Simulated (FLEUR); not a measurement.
## CrSe2: which magnetic order is lowest

Wanted: the moments of CrSe2 and the energy of each order that was tried.

Calculated with FLEUR MaX-R8.1; PBEsol; all-electron FLAPW, Dirac cores, scalar-relativistic bands.

### Step 1. The structure

The structure is trigonal, space group P-3m1 (No. 164). Conventional cell: a = 3.528 Å, b = 3.528 Å, c = 5.773 Å, α = 90.00°, β = 90.00°, γ = 120.00°. Cr has 6 Se at 2.49 Å nearest. Se has 3 Cr at 2.49 Å nearest. Farther neighbours and most contacts between anions are not listed.

Structure file:

```xyz
3
Lattice="3.5281 0.0000 0.0000 -1.7640 3.0554 0.0000 0.0000 0.0000 5.7730" Properties=species:S:1:pos:R:3 pbc="T T T"
Cr    0.0000    0.0000    0.0000
Se    1.7640    1.0185    4.3462
Se    0.0000    2.0369    1.4268
```

The cell comes from a database of computed structures and need not be the stable phase.

### Step 2. Start 1: ferro +

The parallel start comes first: it shows whether parallel moments hold.

inpgen writes inp.xml from crystal.txt; cutoffs, mixing, functional, smearing and local orbitals are then set in the file. The k list default-1 (kpts.xml, not shown) is a Γ-centred 8×8×4 mesh; where the ranks do not divide the number of points, some are split in two of half the weight.

File inp.xml:

```
<?xml version="1.0" encoding="UTF-8" standalone="no"?>
<fleurInput fleurInputVersion="0.39">
   <comment>
      CrSe2
   </comment>
   <calculationSetup>
      <cutoffs Kmax="3.6" Gmax="10.8" GmaxXC="10.8" numbands="0"/>
      <scfLoop itmax="130" minDistance="0.00002" maxIterBroyd="15" imix="Anderson" alpha="0.05" precondParam="0.0" spinf="2.0" sdNocoIR="T"/>
      <coreElectrons ctail="T" frcor="F" kcrel="0" coretail_lmax="0"/>
      <xcFunctional name="PBEs" relativisticCorrections="F"/>
      <magnetism jspins="2"/>
      <soc l_soc="F" theta="0.0" phi="0.0" spav="F"/>
      <expertModes spex="0" secvar="F"/>
      <geometryOptimization l_f="F" forcealpha="1.0" forcemix="BFGS" epsdisp="0.00001" epsforce="0.00001"/>
      <ldaU l_linMix="F" mixParam="0.05" spinf="1.0"/>
   </calculationSetup>
   <cell>
      <bzIntegration valenceElectrons="46.0" mode="hist" fermiSmearingEnergy="0.00110248">
         <kPointListSelection listName="default-1"/>
         <xi:include xmlns:xi="http://www.w3.org/2001/XInclude" href="kpts.xml"> </xi:include>
      </bzIntegration>
      <xi:include xmlns:xi="http://www.w3.org/2001/XInclude" href="sym.xml"> </xi:include>
      <bulkLattice scale="1.0">
         <bravaisMatrix>
            <row-1>    6.6670781183330181     0.0000000000188973     0.0000000000000000</row-1>
            <row-2>   -3.3335390591665091     5.7738590194852479     0.0000000000000000</row-2>
            <row-3>    0.0000000000000000     0.0000000000000000    10.9094396806507401</row-3>
         </bravaisMatrix>
      </bulkLattice>
   </cell>
   <atomSpecies>
      <species name="Chromium (3.000" element="Cr" atomicNumber="24">
         <mtSphere radius="2.29" gridPoints="757" logIncrement="0.016"/>
         <atomicCutoffs lmax="8" lnonsphr="6"/>
         <electronConfig flipSpins="F">
            <coreConfig>(1s1/2) (2s1/2) (2p1/2) (2p3/2)</coreConfig>
            <valenceConfig>(3s1/2) (3p1/2) (3p3/2) (4s1/2) (3d3/2) (3d5/2)</valenceConfig>
            <stateOccupation state="(4s1/2)" spinUp="0.5" spinDown="0.5"/>
            <stateOccupation state="(3d3/2)" spinUp="1.0" spinDown="1.0"/>
            <stateOccupation state="(3d5/2)" spinUp="3.0" spinDown="0.0"/>
         </electronConfig>
         <energyParameters s="4" p="4" d="3" f="4"/>
         <lo type="SCLO" l="0" n="3" eDeriv="0"/>
         <lo type="SCLO" l="1" n="3" eDeriv="0"/>
      </species>
      <species name="Selenium (Se)" element="Se" atomicNumber="34">
         <mtSphere radius="2.29" gridPoints="757" logIncrement="0.016"/>
         <atomicCutoffs lmax="8" lnonsphr="6"/>
         <electronConfig flipSpins="F">
            <coreConfig>(1s1/2) (2s1/2) (2p1/2) (2p3/2) (3s1/2) (3p1/2) (3p3/2)</coreConfig>
            <valenceConfig>(4s1/2) (3d3/2) (3d5/2) (4p1/2) (4p3/2)</valenceConfig>
            <stateOccupation state="(4p1/2)" spinUp="0.666667" spinDown="0.666667"/>
            <stateOccupation state="(4p3/2)" spinUp="1.333333" spinDown="1.333333"/>
         </electronConfig>
         <energyParameters s="4" p="4" d="3" f="4"/>
      </species>
   </atomSpecies>
   <atomGroups>
      <atomGroup species="Chromium (3.000">
         <relPos label="                   1">.0000000000 .0000000000 .0000000000</relPos>
         <force calculate="T" relaxXYZ="TTT"/>
      </atomGroup>
      <atomGroup species="Selenium (Se)">
         <relPos label="                   2">-1.000/3.000 1.000/3.000 -.2471489900</relPos>
         <relPos label="                   3">1.000/3.000 -1.000/3.000 .2471489900</relPos>
         <force calculate="T" relaxXYZ="TTT"/>
      </atomGroup>
   </atomGroups>
   <output dos="F" band="F" slice="F">
      <bandDOS minEnergy="-.5*Htr" maxEnergy="0.5*Htr" sigma="0.015" storeEVData="T"/>
      <plotting iplot="0" polar="F">
         <plot TwoD="T" vec1="  1.0  0.0  0.0" vec2="  0.0  1.0  0.0" vec3="  0.0  0.0  1.0" zero="  0.0  0.0  0.0" file="plot"/>
      </plotting>
      <moessbauerParams electricFieldGradient="F" isomerShift="F" coreHyperfine="F" valenceHyperfine="F"/>
   </output>
</fleurInput>
```

File crystal.txt:

```
CrSe2
&input film=F cartesian=F /
3.52806580358  0.00000000001  0.00000000000
-1.76403290179  3.05539461212  0.00000000000
0.00000000000  0.00000000000  5.77302686280
1.8897261246
1.0 1.0 1.0

3
24 0.00000000000  0.00000000000  0.00000000000 : 3.000
34 0.66666666667  0.33333333333  0.75285101000
34 0.33333333333  0.66666666667  0.24714899000

&kpt div1=8 div2=8 div3=4 gamma=T /
```

The run is started by

```bash
$ OMP_NUM_THREADS=1 inpgen -f crystal.txt > inpgen.log  # inp.xml is then edited as shown
$ OMP_NUM_THREADS=1 mpirun -n 4 fleur_MPI > fleur.log
```

Output:

```text
Welcome to FLEUR        (www.flapw.de)
      MaX-Release 8.1          (www.max-centre.eu)

 ========== k-point set info ==========
 Selected k-point list: default-1
 k-point list type: mesh
 0 x 0 x 0
 Number of k points: 36

 ------------Calculation Setup---------------------------
 Number of MPI-tasks      :            4
 Number of PE/node        :            4
 Number of OMP-threads    :            1
 k-points in parallel     :            4
 pe's per k-point         :            1
 No of k-point loops      :            9
 Eigenvalue solver        :       lapack
 Number of basis functions:          361
 Approximate size of matrices (H+S) per k-point:         0.002 GB
 --------------------------------------------------------
 Iteration:     1   Distance:      23.58489973 me/bohr^3
 Iteration:     2   Distance:      16.51558912 me/bohr^3
 Iteration:     3   Distance:       9.09729988 me/bohr^3
 Iteration:     4   Distance:       6.72596330 me/bohr^3
 Iteration:     5   Distance:       5.95561978 me/bohr^3
 Iteration:     6   Distance:       3.74127403 me/bohr^3
 Iteration:     7   Distance:       6.01912308 me/bohr^3
 Iteration:     8   Distance:       1.53242181 me/bohr^3
 Iteration:     9   Distance:       1.65582324 me/bohr^3
 Iteration:    10   Distance:       0.17959861 me/bohr^3
 Iteration:    11   Distance:       0.19836959 me/bohr^3
 Iteration:    12   Distance:       0.02619984 me/bohr^3
 Iteration:    13   Distance:       0.03199871 me/bohr^3
 Iteration:    14   Distance:       0.01407975 me/bohr^3
 Iteration:    15   Distance:       0.00784516 me/bohr^3
 Iteration:    16   Distance:       0.00578994 me/bohr^3
 Iteration:    17   Distance:       0.00382173 me/bohr^3
 Iteration:    18   Distance:       0.00082981 me/bohr^3
 Iteration:    19   Distance:       0.00046174 me/bohr^3
 Iteration:    20   Distance:       0.00036166 me/bohr^3
 Iteration:    21   Distance:       0.00013114 me/bohr^3
 Iteration:    22   Distance:       0.00002940 me/bohr^3
 Iteration:    23   Distance:       0.00000899 me/bohr^3

 ********************************************************************
 Run finished successfully
 Stop message:
   all done
 ********************************************************************

--- out.xml (last complete iteration) ---
<iteration numberForCurrentRun="   23" overallNumber="   23">
         <energyParameters units="Htr">
            <atomicEP atomType="1" spin="1" branch="4s" branchLowest="-2.42" branchHighest="2.02" value="0.0421232846"/>
            <atomicEP atomType="1" spin="1" branch="4p" branchLowest="-1.35" branchHighest="2.57" value="0.1627218516"/>
            <atomicEP atomType="1" spin="1" branch="3d" branchLowest="-9.99" branchHighest="0.35" value="0.1505793007"/>
            <atomicEP atomType="1" spin="1" branch="4f" branchLowest="-9.99" branchHighest="3.26" value="0.4624359186"/>
            <loAtomicEP atomType="1" spin="1" branch="3s" branchLowest="-24.20" branchHighest="-2.42" value="-2.4421842500"/>
            <loAtomicEP atomType="1" spin="1" branch="3p" branchLowest="-20.30" branchHighest="-1.35" value="-1.3941908978"/>
            <atomicEP atomType="2" spin="1" branch="4s" branchLowest="-7.40" branchHighest="0.34" value="-0.2590831702"/>
            <atomicEP atomType="2" spin="1" branch="4p" branchLowest="-5.18" branchHighest="1.03" value="0.0759611287"/>
            <atomicEP atomType="2" spin="1" branch="3d" branchLowest="-9.99" branchHighest="-1.52" value="-1.5132814947"/>
            <atomicEP atomType="2" spin="1" branch="4f" branchLowest="-9.99" branchHighest="3.15" value="0.5042236959"/>
            <atomicEP atomType="1" spin="2" branch="4s" branchLowest="-2.33" branchHighest="2.11" value="0.0886525114"/>
            <atomicEP atomType="1" spin="2" branch="4p" branchLowest="-1.26" branchHighest="2.66" value="0.2065409333"/>
            <atomicEP atomType="1" spin="2" branch="3d" branchLowest="-9.99" branchHighest="0.45" value="0.2269232721"/>
            <atomicEP atomType="1" spin="2" branch="4f" branchLowest="-9.99" branchHighest="3.35" value="0.5039490852"/>
            <loAtomicEP atomType="1" spin="2" branch="3s" branchLowest="-24.17" branchHighest="-2.33" value="-2.3458697120"/>
            <loAtomicEP atomType="1" spin="2" branch="3p" branchLowest="-20.27" branchHighest="-1.26" value="-1.2991573488"/>
            <atomicEP atomType="2" spin="2" branch="4s" branchLowest="-7.40" branchHighest="0.33" value="-0.2701035368"/>
            <atomicEP atomType="2" spin="2" branch="4p" branchLowest="-5.19" branchHighest="1.02" value="0.0643431384"/>
            <atomicEP atomType="2" spin="2" branch="3d" branchLowest="-9.99" branchHighest="-1.52" value="-1.5147297040"/>
            <atomicEP atomType="2" spin="2" branch="4f" branchLowest="-9.99" branchHighest="3.14" value="0.4925876104"/>
         </energyParameters>
         <bandgap value="0.0251885183" units="eV"/>
         <sumValenceSingleParticleEnergies value="-42.6096606715" units="Htr"/>
         <FermiEnergy value="0.2170558978" units="Htr"/>
         <valenceDensity>
            <mtCharges spin="1">
               <mtCharge atomType="1" total="7.5248021" s="1.1378561" p="3.1290485" d="3.2432022" f="0.0122934"/>
               <mtCharge atomType="2" total="6.9714703" s="0.7830051" p="1.1753331" d="5.0045879" f="0.0065176"/>
            </mtCharges>
            <mtCharges spin="2">
               <mtCharge atomType="1" total="4.9900855" s="1.1065617" p="3.1168490" d="0.7492024" f="0.0144419"/>
               <mtCharge atomType="2" total="7.1833653" s="0.7836300" p="1.3948672" d="5.0014231" f="0.0026563"/>
            </mtCharges>
            <spinDependentCharge spin="1" total="24.0911972" interstitial="2.6234545" mtSpheres="21.4677427"/>
            <spinDependentCharge spin="2" total="21.9088028" interstitial="2.5519867" mtSpheres="19.3568161"/>
            <totalCharge value="46.0000000000"/>
         </valenceDensity>
         <coreStates atomType="     1" atomicNumber=" 24" spin="1" kinEnergy="    480.5134358668" eigValSum="   -300.6304876211" lostElectrons=" 0.000000">
            <state n="1" l="0" j="0.5" energy="-215.5203388668" weight="1.0000000000"/>
            <state n="2" l="0" j="0.5" energy="-24.2048007578" weight="1.0000000000"/>
            <state n="2" l="1" j="0.5" energy="-20.5129702646" weight="1.0000000000"/>
            <state n="2" l="1" j="1.5" energy="-20.1961888660" weight="2.0000000000"/>
         </coreStates>
         <coreStates atomType="     1" atomicNumber=" 24" spin="2" kinEnergy="    480.9239715697" eigValSum="   -300.5058360963" lostElectrons=" 0.000000">
            <state n="1" l="0" j="0.5" energy="-215.5204933549" weight="1.0000000000"/>
            <state n="2" l="0" j="0.5" energy="-24.1669618667" weight="1.0000000000"/>
            <state n="2" l="1" j="0.5" energy="-20.4844692747" weight="1.0000000000"/>
            <state n="2" l="1" j="1.5" energy="-20.1669557999" weight="2.0000000000"/>
         </coreStates>
         <coreStates atomType="     2" atomicNumber=" 34" spin="1" kinEnergy="   1138.9820520943" eigValSum="   -694.6288431162" lostElectrons=" 0.000060">
            <state n="1" l="0" j="0.5" energy="-458.6206530040" weight="1.0000000000"/>
            <state n="2" l="0" j="0.5" energy="-58.5691736161" weight="1.0000000000"/>
            <state n="2" l="1" j="0.5" energy="-52.5119921966" weight="1.0000000000"/>
            <state n="2" l="1" j="1.5" energy="-50.9791833193" weight="2.0000000000"/>
            <state n="3" l="0" j="0.5" energy="-7.4029703115" weight="1.0000000000"/>
            <state n="3" l="1" j="0.5" energy="-5.3324978536" weight="1.0000000000"/>
            <state n="3" l="1" j="1.5" energy="-5.1165947479" weight="2.0000000000"/>
         </coreStates>
         <coreStates atomType="     2" atomicNumber=" 34" spin="2" kinEnergy="   1138.9783188891" eigValSum="   -694.6357271767" lostElectrons=" 0.000060">
            <state n="1" l="0" j="0.5" energy="-458.6213653742" weight="1.0000000000"/>
            <state n="2" l="0" j="0.5" energy="-58.5695509344" weight="1.0000000000"/>
            <state n="2" l="1" j="0.5" energy="-52.5126524607" weight="1.0000000000"/>
            <state n="2" l="1" j="1.5" energy="-50.9798259114" weight="2.0000000000"/>
            <state n="3" l="0" j="0.5" energy="-7.4038336765" weight="1.0000000000"/>
            <state n="3" l="1" j="0.5" energy="-5.3334850808" weight="1.0000000000"/>
            <state n="3" l="1" j="1.5" energy="-5.1175939136" weight="2.0000000000"/>
         </coreStates>
         <allElectronCharges>
            <spinDependentCharge spin="1" total="47.0911972" interstitial="2.6235721" mtSpheres="44.4676251"/>
            <spinDependentCharge spin="2" total="44.9088027" interstitial="2.5521055" mtSpheres="42.3566972"/>
            <totalCharge value="91.9999999853"/>
         </allElectronCharges>
         <magneticMomentsInMTSpheres units="muBohr">
            <globalMagMoment atomType="1" vec="0.00000   0.00000   2.53472"/>
            <localMagMoment atomType="1" vec="0.00000   0.00000   2.53472"/>
            <globalMagMoment atomType="2" vec="0.00000   0.00000  -0.21189"/>
            <localMagMoment atomType="2" vec="0.00000   0.00000  -0.21189"/>
         </magneticMomentsInMTSpheres>
         <moessbauerParams unitsHFF="kG" unitsIS="e/bohr^3" unitsEFG="Htr/bohr^2">
         </moessbauerParams>
         <totalEnergy value="    -5907.0219826493" units="Htr">
            <sumOfEigenvalues value="    -3422.2751249746">
               <coreElectrons value="-3379.6654643031"/>
               <valenceElectrons value="-42.6096606715"/>
            </sumOfEigenvalues>
            <densityCoulombPotentialIntegral value="-9167.7837285822"/>
            <densityEffectivePotentialIntegral value="-9456.9355595444"/>
            <chargeDenXCDenIntegral value="-220.4757280239"/>
            <FockExchangeEnergyValence value="0.0000000000"/>
            <FockExchangeEnergyCore value="0.0000000000"/>
            <atomTypeDependentContributions atomType="1">
               <electronNucleiInteractionDifferentMTs value="1248.0316109655"/>
               <MadelungTerm value="-9.5654755750"/>
            </atomTypeDependentContributions>
            <atomTypeDependentContributions atomType="2">
               <electronNucleiInteractionDifferentMTs value="5845.8900219849"/>
               <MadelungTerm value="-33.8277163787"/>
            </atomTypeDependentContributions>
            <tkbTimesEntropy value="0.0002210956"/>
            <freeEnergy value="-5907.0222037449"/>
            <extrapolationTo0K value="-5907.0220931971"/>
         </totalEnergy>
         <densityConvergence units="me/bohr^3">
            <chargeDensity spin="1" distance="0.0000043325"/>
            <chargeDensity spin="2" distance="0.0000073453"/>
            <overallChargeDensity distance="0.0000080336"/>
            <spinDensity distance="0.0000089949"/>
         </densityConvergence>
      </iteration>
```

Wall time 20 s (4 MPI ranks of Intel Xeon 6975P-C (Granite Rapids), shared host); peak memory 0.27 GiB; 77 s of CPU time.

Spin moment in the muffin-tin sphere by atom:

```
atom  spin moment in the muffin-tin sphere (μB)
 Cr1                                       2.53
 Se2                                      -0.21
 Se3                                      -0.21
```

This step gave:

- free energy: -160738.2627 eV
- program's band gap on this mesh (in a metal only a level spacing): 0.02519 eV
- magnetization: 2.182 μB
- final state: ferromagnetic, with opposed induced moments

After 23 cycles the largest moment stands at 2.53 μB.

[end of part 1 of 3]

[Logs and program files are shortened in this print: banners, set-up blocks, solver, clock and traceback lines can be left out without a mark of their own.]

[Logs are printed without paths, hosts, clocks, repeated set-up lines and the standing remarks that a program may print on its own settings, such as how far it seeks lower states.]

[Hosts, paths, dates, database ids (printed as entryN), source tags and the programs' standing remarks are cut or masked in the printed files.]

[Where a cell is said to come from a database of computed structures, the database is the Materials Project.]
